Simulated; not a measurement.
# Charge state 0 of V_Zn-H2 in ZnO (P6_3mc)

How does the lattice of ZnO (P6_3mc) respond to V_Zn-H2 at charge 0, and which states lie at the filling edge? The model is a cell of 96 host atoms with 1 Zn taken out and 2 H put in.

Main program and level: unnamed code; plane-wave PAW DFT, PBE; relaxation and single points of a defect supercell.

**1. Starting point**

The cell holds 97 atoms: 47 Zn, 48 O and 2 H. Its edges and angles: a = 11.360 Å, b = 11.360 Å, c = 10.586 Å, α = 90.0°, β = 90.0°, γ = 120.0°. It derives from ZnO (space group P6_3mc). Nearest the centre at fractional (0.500, 0.333, 0.499): H96 at 0.98 Å, H97 at 0.98 Å, O12 at 2.00 Å, O82 at 2.00 Å, O57 at 2.00 Å, O66 at 2.01 Å, Zn3 at 3.25 Å, Zn15 at 3.25 Å.

Screening for the image-charge correction: ε∞ = (5.21, 5.21, 5.27), ε0 = (10.55, 10.55, 11.59), from a response run on this crystal (DFPT, PBE) at that run's own cell.

The cell's shortest repeat is 10.6 Å.

The total moment is held at 2 μB.

**2. Relaxation, PBE**

Random displacements of about 0.05 Å break the site symmetry at the start, so that the relaxation can reach a distorted minimum if there is one. Forces are taken at the zone centre alone. The moment is locked at 2 μB to get this spin state; other moments, where tried, are runs of their own.

Input file q0_M2.relax_smeared/input.yaml:

```yaml
crystal:
  lattice:
    - [4.91902291, 2.83999914, 0.0]
    - [-4.91902286, 2.83999923, 0.0]
    - [0.0, 0.0, 5.29306949]
  atoms:
    - { symbol: Zn, position: [0.0, 0.33333333, 0.49844904] }
    - { symbol: Zn, position: [0.33333333, 0.0, 0.49844904] }
    - { symbol: Zn, position: [0.66666667, 0.66666667, 0.49844904] }
    - { symbol: Zn, position: [0.0, 0.66666667, 0.99844904] }
    - { symbol: Zn, position: [0.33333333, 0.33333333, 0.99844904] }
    - { symbol: Zn, position: [0.66666667, 0.0, 0.99844904] }
    - { symbol: O, position: [0.0, 0.66666667, 0.37755096] }
    - { symbol: O, position: [0.33333333, 0.33333333, 0.37755096] }
    - { symbol: O, position: [0.66666667, 0.0, 0.37755096] }
    - { symbol: O, position: [0.0, 0.33333333, 0.87755096] }
    - { symbol: O, position: [0.33333333, 0.0, 0.87755096] }
    - { symbol: O, position: [0.66666667, 0.66666667, 0.87755096] }
  supercell: [2, 2, 2]
  defects:
    - { vacancy: 51 }
    - { interstitial: { symbol: H, position: [0.417988, 0.333333, 0.46948] } }
    - { interstitial: { symbol: H, position: [0.5, 0.251321, 0.46948] } }
basis:
  ecutwfc: 420
  xc_grid: 2
hamiltonian:
  xc: pbe
kpoints:
  mp_grid: { grid: [1, 1, 1] }
magnetization:
  spin_polarized: true
  initial_magnetization: 2
  spin_locking: { lock_magnetization: hard }
scf:
  occupations: { method: fermi_dirac, width: 0.01 }
  max_iter: 80
output:
  forces: true
  charged_corrections:
    epsilon: [5.21, 5.21, 5.27]
    static_epsilon: [10.55, 10.55, 11.59]
    defect_position: [0.5, 0.333333, 0.499225]
relax:
  f_tol: 0.01
  max_steps: 80
  random_displacement: { amplitude: 0.05, seed: 5998 }
checkpoint:
  write: "../q0_M2.relax_smeared.run"
  compress: false
  write_wavefunctions: true
  write_every: 100000
```

Command:

```sh
> dft run input.yaml --threads 4 --pin off --max-ram 14131MiB --backend cpu --events-out ev --progress --plain --runs-dir out
```

Numbers of over 12 decimals in the logs are rounded to 6 here.

Output:

```text
[... repeated set-up lines and file paths are left out, and long positions are rounded to six places ...]
Engine: dft, aarch64-unknown-linux-gnu
Pseudopotentials: kind: paw
Pseudopotential: Zn, paw, valence charge 12, recommended cutoff 420 eV (normal), Zn.paw
Pseudopotential: O, paw, valence charge 6, recommended cutoff 420 eV (normal), O.paw
Pseudopotential: H, paw, valence charge 1, recommended cutoff 420 eV (normal), H.paw
Functional definition: PBE
  parameter kappa = 0.804
  parameter beta = 0.066725
  exchange = pbe_x(kappa = kappa, mu = beta*pi^2/3)
  correlation = pbe_c(beta = beta)
Crystal: 97 atoms, lattice volume = 1183.109 Å³
Basis set: ecut = 420 eV, 23045 PW (Γ), exchange–correlation on 160×160×144 points (8 copies of the dense FFT grid, shifted against one another)
Bands: 525, of which v1, the nominal top of the filled ones, is band 427 counted from 1 (426 counted from 0)
Symmetry: 1 space group operations
k-points: 1
Non-local potential: Zn, projectors of the file, l = 0: 2, l = 1: 2, l = 2: 3, l = 3: 1
Non-local potential: O, projectors of the file, l = 0: 2, l = 1: 2, l = 2: 1
Non-local potential: H, projectors of the file, l = 0: 2, l = 1: 1
PAW form: soft (Blöchl's): semilocal exchange-correlation on the pseudo side does not see the compensation charge
PAW one-centre angular grid: Zn, 590 points (default); XC on 64 Gauss nodes
PAW one-centre angular grid: O, 110 points (default); XC on 64 Gauss nodes
PAW one-centre angular grid: H, 110 points (default); XC on 64 Gauss nodes
Initial density: superposition of atomic densities (chi_scale 0.1, normalization cell, long waves kept (reshape's long-wave potential 0.41 eV rms))
Starting moments: Σ|m| = 2 μB on 97 of 97 sites
Initial wavefunctions: pseudopotential atomic-orbital guess
Functional: x = pbe(κ = 0.804, μ = 0.219515), c = pbe(β = 0.066725)
SCF iter   1: F=—  HF=-183302.606150 eV  |F-HF|=—  |Δ(HF+E_count)|=         —  Δρ=5.40e-2 (↑4.88e-2 ↓5.40e-2)  dr2=7.58e1  dr2_m=5.21e-1  M=2.000 μB ∫|m|=2.002 μB  β_m=0.30  ethr=3.10e-3  ⟨swp⟩=5.0  Hψ=3550  notcnv=0  defer=38
preconditioner: auto → Resta (q_TF=auto, 2.584 Å⁻¹)  ε∞=6.3  [insulator: Δε(μ)=0.353 eV  Ē_g=13.722 eV  σ=0.010 eV  W_gap=1.00  n_scr=332 (ndim 8)  ℏωp=31.5 eV  f_vac=0.002  D(μ)=0.00/eV (n_scr^D=0)  ε∞_Penn≈6.3]
spin=Collinear: Resta preconditioning applied to the charge; magnetization (m = ρ↑ − ρ↓) channel mixes plain (no charge-response kernel on spin).
SCF iter   2: F=—  HF=-183285.214371 eV  |F-HF|=—  |Δ(HF+E_count)|=    1.74e1  Δρ=2.86e-2 (↑2.60e-2 ↓2.86e-2)  dr2=2.48e1  dr2_m=1.66e-1  M=2.000 μB ∫|m|=2.005 μB  β_m=0.42  ethr=3.10e-3  ⟨swp⟩=2.5  Hψ=1983  notcnv=0  defer=178
SCF iter   3: F=—  HF=-183278.977784 eV  |F-HF|=—  |Δ(HF+E_count)|=    6.24e0  Δρ=1.88e-2 (↑1.06e-2 ↓1.88e-2)  dr2=1.06e1  dr2_m=4.47e-1  M=2.000 μB ∫|m|=2.051 μB  β_m=0.47  ethr=2.91e-3  ⟨swp⟩=2.0  Hψ=1986  notcnv=0  defer=178
SCF iter   4: F=—  HF=-183277.595382 eV  |F-HF|=—  |Δ(HF+E_count)|=    1.38e0  Δρ=1.05e-2 (↑6.19e-3 ↓1.05e-2)  dr2=3.25e0  dr2_m=1.11e-1  M=2.000 μB ∫|m|=2.030 μB  β_m=0.44  ethr=1.24e-3  ⟨swp⟩=2.0  Hψ=2028  notcnv=0  defer=178
SCF iter   5: F=—  HF=-183277.265045 eV  |F-HF|=—  |Δ(HF+E_count)|=   3.30e-1  Δρ=6.53e-3 (↑2.79e-3 ↓6.53e-3)  dr2=7.60e-1  dr2_m=1.03e-1  M=2.000 μB ∫|m|=2.031 μB  β_m=0.72  ethr=3.81e-4  ⟨swp⟩=2.0  Hψ=1653  notcnv=0  defer=178
SCF iter   6: F=—  HF=-183277.578448 eV  |F-HF|=—  |Δ(HF+E_count)|=   3.13e-1  Δρ=9.68e-3 (↑2.88e-3 ↓9.68e-3)  dr2=2.27e0  dr2_m=1.62e-1  M=2.000 μB ∫|m|=2.032 μB  β_m=0.56  ethr=8.90e-5  ⟨swp⟩=2.0  Hψ=1988  notcnv=0  defer=178  recentre
SCF iter   7: F=—  HF=-183277.444168 eV  |F-HF|=—  |Δ(HF+E_count)|=   1.34e-1  Δρ=1.74e-3 (↑9.92e-4 ↓1.74e-3)  dr2=8.83e-2  dr2_m=4.27e-3  M=2.000 μB ∫|m|=2.009 μB  β_m=0.58  ethr=8.90e-5  ⟨swp⟩=2.0  Hψ=1652  notcnv=0  defer=178
SCF iter   8: F=—  HF=-183277.449903 eV  |F-HF|=—  |Δ(HF+E_count)|=   5.73e-3  Δρ=1.13e-3 (↑4.24e-4 ↓1.13e-3)  dr2=2.20e-2  dr2_m=3.06e-3  M=2.000 μB ∫|m|=2.010 μB  β_m=0.66  ethr=1.03e-5  ⟨swp⟩=2.0  Hψ=1988  notcnv=0  defer=178
SCF iter   9: F=—  HF=-183277.453582 eV  |F-HF|=—  |Δ(HF+E_count)|=   3.68e-3  Δρ=5.51e-4 (↑2.34e-4 ↓5.51e-4)  dr2=6.52e-3  dr2_m=5.93e-4  M=2.000 μB ∫|m|=2.010 μB  β_m=0.66  ethr=2.58e-6  ⟨swp⟩=2.0  Hψ=1656  notcnv=0  defer=178
SCF iter  10: F=—  HF=-183277.454660 eV  |F-HF|=—  |Δ(HF+E_count)|=   1.08e-3  Δρ=1.80e-4 (↑9.91e-5 ↓1.80e-4)  dr2=6.73e-4  dr2_m=5.36e-5  M=2.000 μB ∫|m|=2.010 μB  β_m=0.72  ethr=7.63e-7  ⟨swp⟩=2.0  Hψ=1658  notcnv=0  defer=178
SCF iter  11: F=—  HF=-183277.456289 eV  |F-HF|=—  |Δ(HF+E_count)|=   1.63e-3  Δρ=9.31e-5 (↑5.62e-5 ↓9.31e-5)  dr2=1.70e-4  dr2_m=1.36e-5  M=2.000 μB ∫|m|=2.010 μB  β_m=0.71  ethr=7.88e-8  ⟨swp⟩=2.0  Hψ=1681  notcnv=0  defer=178
SCF iter  12: F=—  HF=-183277.456356 eV  |F-HF|=—  |Δ(HF+E_count)|=   6.67e-5  Δρ=5.05e-5 (↑3.33e-5 ↓5.05e-5)  dr2=7.33e-5  dr2_m=2.93e-6  M=2.000 μB ∫|m|=2.010 μB  β_m=0.62  ethr=1.99e-8  ⟨swp⟩=2.5  Hψ=1728  notcnv=0  defer=178
SCF iter  13: F=—  HF=-183277.456356 eV  |F-HF|=—  |Δ(HF+E_count)|=   4.14e-7  Δρ=3.29e-5 (↑9.75e-6 ↓3.29e-5)  dr2=1.94e-5  dr2_m=2.18e-6  M=2.000 μB ∫|m|=2.010 μB  β_m=0.70  ethr=8.59e-9  ⟨swp⟩=2.0  Hψ=1639  notcnv=0  defer=178
SCF iter  14: F=—  HF=-183277.456357 eV  |F-HF|=—  |Δ(HF+E_count)|=   1.28e-6  Δρ=9.76e-6 (↑6.15e-6 ↓9.76e-6)  dr2=3.00e-6  dr2_m=1.45e-7  M=2.000 μB ∫|m|=2.010 μB  β_m=0.76  ethr=2.27e-9  ⟨swp⟩=2.0  Hψ=1635  notcnv=0  defer=178
SCF iter  15: F=—  HF=-183277.456359 eV  |F-HF|=—  |Δ(HF+E_count)|=   1.06e-6  Δρ=7.86e-6 (↑4.30e-6 ↓7.86e-6)  dr2=1.64e-6  dr2_m=8.28e-8  M=2.000 μB ∫|m|=2.010 μB  β_m=0.64  ethr=2.93e-10  ⟨swp⟩=4.0  Hψ=2815  notcnv=0
SCF iter  16: F=—  HF=-183277.456358 eV  |F-HF|=—  |Δ(HF+E_count)|=   4.79e-8  Δρ=3.43e-6 (↑1.13e-6 ↓3.43e-6)  dr2=2.75e-7  dr2_m=2.51e-8  M=2.000 μB ∫|m|=2.010 μB  β_m=0.76  ethr=1.92e-10  ⟨swp⟩=3.0  Hψ=2625  notcnv=0
SCF iter  17: F=-183277.456358 eV  HF=-183277.456359 eV  |F-HF|=6.48e-8  |Δ(HF+E_count)|=   3.85e-8  Δρ=1.78e-6 (↑8.69e-7 ↓1.78e-6)  dr2=7.71e-8  dr2_m=4.26e-9  M=2.000 μB ∫|m|=2.010 μB  ethr=3.22e-11  ⟨swp⟩=2.0  Hψ=1912  notcnv=0
SCF 1 converged in 17 iterations: F = -183277.456358 eV  dr2 = 7.71e-8
  greatest PAW one-centre occupation: 0.988 electrons in one spin orbital (limit 2), on the Zn atom at site 2 (counted from 0), in its partial waves of l = 2
relax step   1: F+E_penalty+E_count = -183277.45635845 eV  Δ(F+E_penalty+E_count) = +0.000e0 eV  max|allowed force component| = 1.543e0 eV/Å  Δτ_max = 0.0000 Å  (17 SCF iters, dr2 threshold 2.50e-6 eV, accepted)
[... the SCF cycles and remarks between the steps are left out from here to the last step ...]
relax step   2: F+E_penalty+E_count = -183278.52718722 eV  Δ(F+E_penalty+E_count) = -1.071e0 eV  max|allowed force component| = 9.268e-1 eV/Å  Δτ_max = 0.1965 Å  (10 SCF iters, dr2 threshold 1.00e-4 eV, accepted)
relax step   3: F+E_penalty+E_count = -183279.23043365 eV  Δ(F+E_penalty+E_count) = -7.032e-1 eV  max|allowed force component| = 7.685e-2 eV/Å  Δτ_max = 0.0894 Å  (10 SCF iters, dr2 threshold 5.37e-5 eV, accepted)
relax step   4: F+E_penalty+E_count = -183279.23559221 eV  Δ(F+E_penalty+E_count) = -5.159e-3 eV  max|allowed force component| = 4.388e-2 eV/Å  Δτ_max = 0.0172 Å  (11 SCF iters, dr2 threshold 3.69e-7 eV, accepted)
relax step   5: F+E_penalty+E_count = -183279.23644023 eV  Δ(F+E_penalty+E_count) = -8.480e-4 eV  max|allowed force component| = 1.285e-2 eV/Å  Δτ_max = 0.0124 Å  (11 SCF iters, dr2 threshold 1.20e-7 eV, accepted)
SCF iter   1: F=—  HF=-183279.235199 eV  |F-HF|=—  |Δ(HF+E_count)|=         —  Δρ=6.10e-5 (↑5.54e-5 ↓6.10e-5)  dr2=6.84e-5  dr2_m=9.91e-7  M=2.000 μB ∫|m|=2.005 μB  β_m=0.30  ethr=6.52e-8  ⟨swp⟩=4.0  Hψ=2578  notcnv=0  defer=178
SCF iter   2: F=—  HF=-183279.236499 eV  |F-HF|=—  |Δ(HF+E_count)|=   1.30e-3  Δρ=4.08e-5 (↑3.85e-5 ↓4.08e-5)  dr2=3.01e-5  dr2_m=2.94e-7  M=2.000 μB ∫|m|=2.005 μB  β_m=0.56  ethr=8.01e-9  ⟨swp⟩=2.0  Hψ=1210  notcnv=0  defer=178
SCF iter   3: F=—  HF=-183279.236490 eV  |F-HF|=—  |Δ(HF+E_count)|=   9.00e-6  Δρ=1.55e-5 (↑1.01e-5 ↓1.55e-5)  dr2=6.11e-6  dr2_m=2.22e-7  M=2.000 μB ∫|m|=2.005 μB  β_m=0.52  ethr=3.53e-9  ⟨swp⟩=2.0  Hψ=1725  notcnv=0  defer=178
SCF iter   4: F=—  HF=-183279.236490 eV  |F-HF|=—  |Δ(HF+E_count)|=   4.78e-7  Δρ=2.65e-6 (↑2.65e-6 ↓2.64e-6)  dr2=6.19e-7  dr2_m=2.61e-9  M=2.000 μB ∫|m|=2.005 μB  β_m=0.74  ethr=7.15e-10  ⟨swp⟩=2.0  Hψ=1635  notcnv=0  defer=178
SCF iter   5: F=—  HF=-183279.236490 eV  |F-HF|=—  |Δ(HF+E_count)|=   1.42e-7  Δρ=2.30e-6 (↑1.78e-6 ↓2.30e-6)  dr2=3.73e-7  dr2_m=2.91e-9  M=2.000 μB ∫|m|=2.005 μB  β_m=0.70  ethr=7.24e-11  ⟨swp⟩=2.0  Hψ=1727  notcnv=0  defer=178
SCF iter   6: F=—  HF=-183279.236490 eV  |F-HF|=—  |Δ(HF+E_count)|=   4.70e-8  Δρ=8.56e-7 (↑8.17e-7 ↓8.56e-7)  dr2=1.39e-7  dr2_m=8.31e-11  M=2.000 μB ∫|m|=2.005 μB  β_m=0.76  ethr=4.36e-11  ⟨swp⟩=2.0  Hψ=1727  notcnv=0  defer=178
SCF iter   7: F=-183279.236490 eV  HF=-183279.236490 eV  |F-HF|=5.84e-8  |Δ(HF+E_count)|=   1.29e-8  Δρ=5.75e-7 (↑5.56e-7 ↓5.75e-7)  dr2=6.63e-8  dr2_m=2.29e-11  M=2.000 μB ∫|m|=2.005 μB  ethr=1.17e-11  ⟨swp⟩=4.0  Hψ=3415  notcnv=0
SCF 6 converged in 7 iterations: F = -183279.236490 eV  dr2 = 6.63e-8
relax step   6: F+E_penalty+E_count = -183279.23648962 eV  Δ(F+E_penalty+E_count) = -4.940e-5 eV  max|allowed force component| = 2.757e-3 eV/Å  Δτ_max = 0.0020 Å  (7 SCF iters, accepted)
NSCF: frozen V_eff on 1 k-points
the band table was solved once a step of the walk had ended and its energy, with any forces and stress, was formed, with the checks that follow a solve (3499 applications of the Hamiltonian). They found nothing against the state; [...]
SCF converged after 7 iterations
Stability checked in part: among states of this total moment the steps that led to this state did not find it unstable. No probe was made; neither looks for a lower state of another moment (fixed_total_moment; see scf.lower_state_search)
Magnetization: 2.0000 μB (428.0000 up, 426.0000 down)
Absolute magnetization: 2.0058 μB (∫|ρ↑−ρ↓|, with the PAW one-centre terms)
Spin contamination: 0.0003 ħ² per cell (⟨S²⟩ above its minimum at these occupations)
Per-site moments (μB) at R_I (Å): [(0.00639367, 0.822985), (0.00598097, 0.821699), (0.00550873, 0.812652), [... 94 left out ...]
Free energy (F): -183279.236490 eV
Harris-Foulkes:  -183279.236490 eV  (|F-HF|=5.84e-8)
Internal energy: -183279.223037 eV  (E = F + TS)
E sigma→0 (E₀):  -183279.229763 eV
Entropy (-TS):   -0.013452 eV (-0.139 meV/atom)
Fermi energy:    6.951391 (↑ 8.614712, ↓ 6.573662) eV
--- Per-component energies (eV) ---
  E_band       = 1041.151592
  E_kinetic    = 14538.062910
  E_local      = -96936.554684  (includes V_loc(G=0)·N_el)
  E_nonlocal   = 31417.768621
  E_hartree    = 39813.484049
  E_xc         = -9946.177990
  E_vxc        = -6908.942287  (∫ρ·V_xc dr)
  E_paw        = -93693.695647  (= ΣΔE_a)
  E_vpaw       = -20696.254016  (= ΣTr[D̂ρ^β])
  E_aug_tail   = 0.097722  (compensation charges beyond the density's cutoff)
  E_ewald      = -68472.208017
  E_smearing   = -0.013452  (= −TS)
  E_closure    = 0.000000  (closes the sum)
  Σ components = -183279.236490   (vs F -183279.236490, Δ=0.00e0)
--- Forces (eV/Å), atoms counted from 1 ---
  atom   1  Zn    -0.00042173    -0.00030071    -0.00020055
  atom   2  Zn     0.00015035    -0.00081244     0.00002059
  atom   3  Zn    -0.00011976    -0.00003411    -0.00022564
  [... 8 atoms left out ...]
  atom  12  O      0.00076708     0.00106042    -0.00045317
  [... 2 atoms left out ...]
  atom  15  Zn    -0.00059270    -0.00002749     0.00010447
  [... 41 atoms left out ...]
  atom  57  O     -0.00075180     0.00162485    -0.00068138
  [... 8 atoms left out ...]
  atom  66  O     -0.00038585     0.00001891    -0.00057923
  [... 6 atoms left out ...]
  atom  73  Zn     0.00014700     0.00141491    -0.00040191
  [... 8 atoms left out ...]
  atom  82  O     -0.00039769     0.00093577    -0.00194124
  [... 2 atoms left out ...]
  atom  85  Zn     0.00035312     0.00091541     0.00054923
  [... 10 atoms left out ...]
  atom  96  H      0.00085304    -0.00254070     0.00080919
  atom  97  H      0.00000814    -0.00275836     0.00224484
  max |Σ_I F_I| component: 9.87e-5 eV/Å
--- Band table (eV) ---
  k-point 0 ↑: bands = ["-12.7768", "-12.6645", "-11.2369", "-10.9523", [... 517 left out ...] "15.9366", "15.9472", "15.9739", "16.4445"]
  k-point 0 ↓: bands = ["-12.7654", "-12.6535", "-11.2072", "-10.9228", [... 517 left out ...] "15.9759", "15.9848", "16.0122", "16.4763"]
--- Relaxed structure (6 steps of the walk, 6 accepted, 0 SCFs on fresh bases) ---
  F+E_penalty+E_count = -183279.23648962 eV   max|allowed force component| = 2.757e-3 eV/Å
  atoms:
    - { symbol: Zn, position: [-2.8421853945720388e-5, 0.166467, 0.249656] }
    - { symbol: Zn, position: [0.166476, -0.000480, 0.248992] }
    - { symbol: Zn, position: [0.335807, 0.334751, 0.241584] }
    [... 8 atoms left out ...]
    - { symbol: O, position: [0.330273, 0.337020, 0.438454] }
    [... 2 atoms left out ...]
    - { symbol: Zn, position: [0.336437, 0.333043, 0.747859] }
    [... 41 atoms left out ...]
    - { symbol: O, position: [0.503983, 0.163322, 0.438393] }
    [... 8 atoms left out ...]
    - { symbol: O, position: [0.495864, 0.328927, 0.687958] }
    [... 6 atoms left out ...]
    - { symbol: Zn, position: [0.666385, 0.499424, 0.252951] }
    [... 8 atoms left out ...]
    - { symbol: O, position: [0.665785, 0.498819, 0.436498] }
    [... 2 atoms left out ...]
    - { symbol: Zn, position: [0.659854, 0.492911, 0.741235] }
    [... 10 atoms left out ...]
    - { symbol: H, position: [0.415358, 0.349949, 0.475266] }
    - { symbol: H, position: [0.516942, 0.248473, 0.475069] }
```

Run time: 5.4 min. Hardware: 4 threads of Arm Neoverse V2, shared host; peak memory 3.7 GiB; 21 min of CPU time.

Step by step:

```csv
step,energy less that of the first step (eV),largest force component (eV/Å)
1,0.0000,1.5435
2,-1.0708,0.9268
3,-1.7741,0.0769
4,-1.7792,0.0439
5,-1.7801,0.0128
6,-1.7801,0.0028
```

The atoms that moved most (Å, from the sites as typed, ahead of the random displacement, the mean shift of all atoms taken out):

| atom | dx | dy | dz | length |
| --- | --- | --- | --- | --- |
| H96 | -0.192 | 0.081 | 0.060 | 0.217 |
| H97 | 0.192 | 0.082 | 0.058 | 0.216 |
| Zn30 | -0.108 | 0.061 | 0.039 | 0.130 |
| Zn52 | 0.108 | 0.061 | 0.039 | 0.130 |
| Zn85 | 0.000 | -0.077 | -0.086 | 0.116 |
| Zn49 | -0.007 | 0.023 | -0.083 | 0.086 |
| Zn3 | 0.008 | 0.024 | -0.082 | 0.086 |
| Zn5 | 0.005 | -0.055 | 0.046 | 0.072 |

The largest force component ends at 0.0028 eV/Å, within the tolerance of 0.01 eV/Å. The energy fell by 1.78 eV, counted from the randomly displaced start.

The atoms nearest to the centre after the run:

```csv
atom,distance (Å)
H96,1.098
H97,1.103
O82,1.995
O66,1.999
O12,2.053
O57,2.058
Zn85,3.139
Zn76,3.214
Zn77,3.217
Zn73,3.219
Zn15,3.221
Zn60,3.223
```

Neighbours of the added atoms: H96: O12 0.98, H97 2.00, Zn30 2.45 Å; H97: O57 0.98, H96 2.00, Zn52 2.45 Å.

(Part 1 of 2 ends here.)

[Logs are printed without paths, hosts, clocks, repeated set-up lines and the standing remarks that a program may print on its own settings, such as how far it seeks lower states.]

[Hosts, paths, dates, database ids (printed as entryN), source tags and the programs' standing remarks are cut or masked in the printed files.]

[A defect's name tells the site on which it was built; relaxed atoms can leave that site.]

[For some hosts the program warned that the k-mesh of the response run may be too coarse for force constants and the static dielectric constant; such warnings are not shown here.]
